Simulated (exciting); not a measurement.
Two BSE runs for the Mg K edge of MgSe, space group Fm-3m. Run A: exciting, all-electron LAPW+lo, PBE, exchange and screened direct term (singlet BSE), 5×5×5 shifted k points, 17 conduction bands, |G+q| up to 3 bohr⁻¹, full RPA screening with nempty = 38, Lorentzian half width 0.45 eV. Run B differs in one setting: k mesh, kernel cutoff, basis, band set, screening or width.

Energy from the Kohn–Sham onset, core level to the lowest empty state found on the meshes used; one zero for both, scaled to A's maximum:

| E (eV) | A | B |
| --- | --- | --- |
| -5.0 | 0.01 | 0.00 |
| -4.5 | 0.02 | 0.00 |
| -4.0 | 0.02 | 0.00 |
| -3.5 | 0.02 | 0.01 |
| -3.0 | 0.03 | 0.01 |
| -2.5 | 0.03 | 0.01 |
| -2.0 | 0.04 | 0.01 |
| -1.5 | 0.05 | 0.01 |
| -1.0 | 0.07 | 0.02 |
| -0.5 | 0.11 | 0.03 |
| 0.0 | 0.21 | 0.08 |
| 0.5 | 0.43 | 0.34 |
| 1.0 | 0.78 | 0.87 |
| 1.5 | 0.99 | 1.23 |
| 2.0 | 0.88 | 0.97 |
| 2.5 | 0.71 | 0.64 |
| 3.0 | 0.75 | 0.74 |
| 3.5 | 0.75 | 0.84 |
| 4.0 | 0.62 | 0.58 |
| 4.5 | 0.51 | 0.43 |
| 5.0 | 0.44 | 0.48 |
| 5.5 | 0.39 | 0.34 |
| 6.0 | 0.35 | 0.33 |
| 6.5 | 0.34 | 0.30 |
| 7.0 | 0.35 | 0.33 |
| 7.5 | 0.38 | 0.31 |
| 8.0 | 0.45 | 0.44 |
| 8.5 | 0.47 | 0.59 |
| 9.0 | 0.41 | 0.43 |
| 9.5 | 0.34 | 0.34 |
| 10.0 | 0.28 | 0.21 |
| 10.5 | 0.27 | 0.27 |
| 11.0 | 0.25 | 0.23 |
| 11.5 | 0.24 | 0.21 |
| 12.0 | 0.24 | 0.27 |
| 12.5 | 0.25 | 0.25 |
| 13.0 | 0.25 | 0.26 |
| 13.5 | 0.24 | 0.22 |
| 14.0 | 0.25 | 0.25 |
| 14.5 | 0.26 | 0.28 |
| 15.0 | 0.25 | 0.27 |
| 15.5 | 0.23 | 0.23 |
| 16.0 | 0.21 | 0.18 |
| 16.5 | 0.22 | 0.21 |
| 17.0 | 0.23 | 0.23 |
| 17.5 | 0.22 | 0.25 |
| 18.0 | 0.19 | 0.18 |
| 18.5 | 0.17 | 0.16 |
| 19.0 | 0.16 | 0.15 |

The database entry behind the starting cell differs from later determinations by our own check (0.1 to 0.3 % short, probably kX units), so it need not match the best structure at ambient conditions.

**Question.** Which is the likeliest?

The half width (eV) from 0.45 to 0.11. Against run A the r.m.s. difference is 25 %. The highest maximum lies at 1.8 eV (1.54), against 1.6 eV (1.00). Only the width of each line changes; the area stays. A table step wider than the lines misses their tops. Other settings could leave a like mark; this is the change that was made.

Wall times in the study that this comes from, which may hold more runs than are used here (exciting, PBE, LAPW, MgSe, 2 atoms), on shared hosts:

| run | k-mesh | empty bands | hardware | runs | wall time |
| --- | --- | --- | --- | --- | --- |
| SCF | 4×4×4 | – | 2 MPI ranks of Arm Neoverse V2 | 2 | 12 to 14 s each |
| core-level BSE | 5×5×5 | 17 | 2 MPI ranks of Arm Neoverse V2 | 1 | 19 min |
| core-level BSE, from stored matrix elements | 5×5×5 | 17 | 2 threads of Arm Neoverse V2 | 1 | 62 s |

Each time is that of one step. Some steps read the files of earlier runs, which need not all be listed here.

[Hosts, paths, dates, database ids (printed as entryN), source tags and the programs' standing remarks are cut or masked in the printed files.]
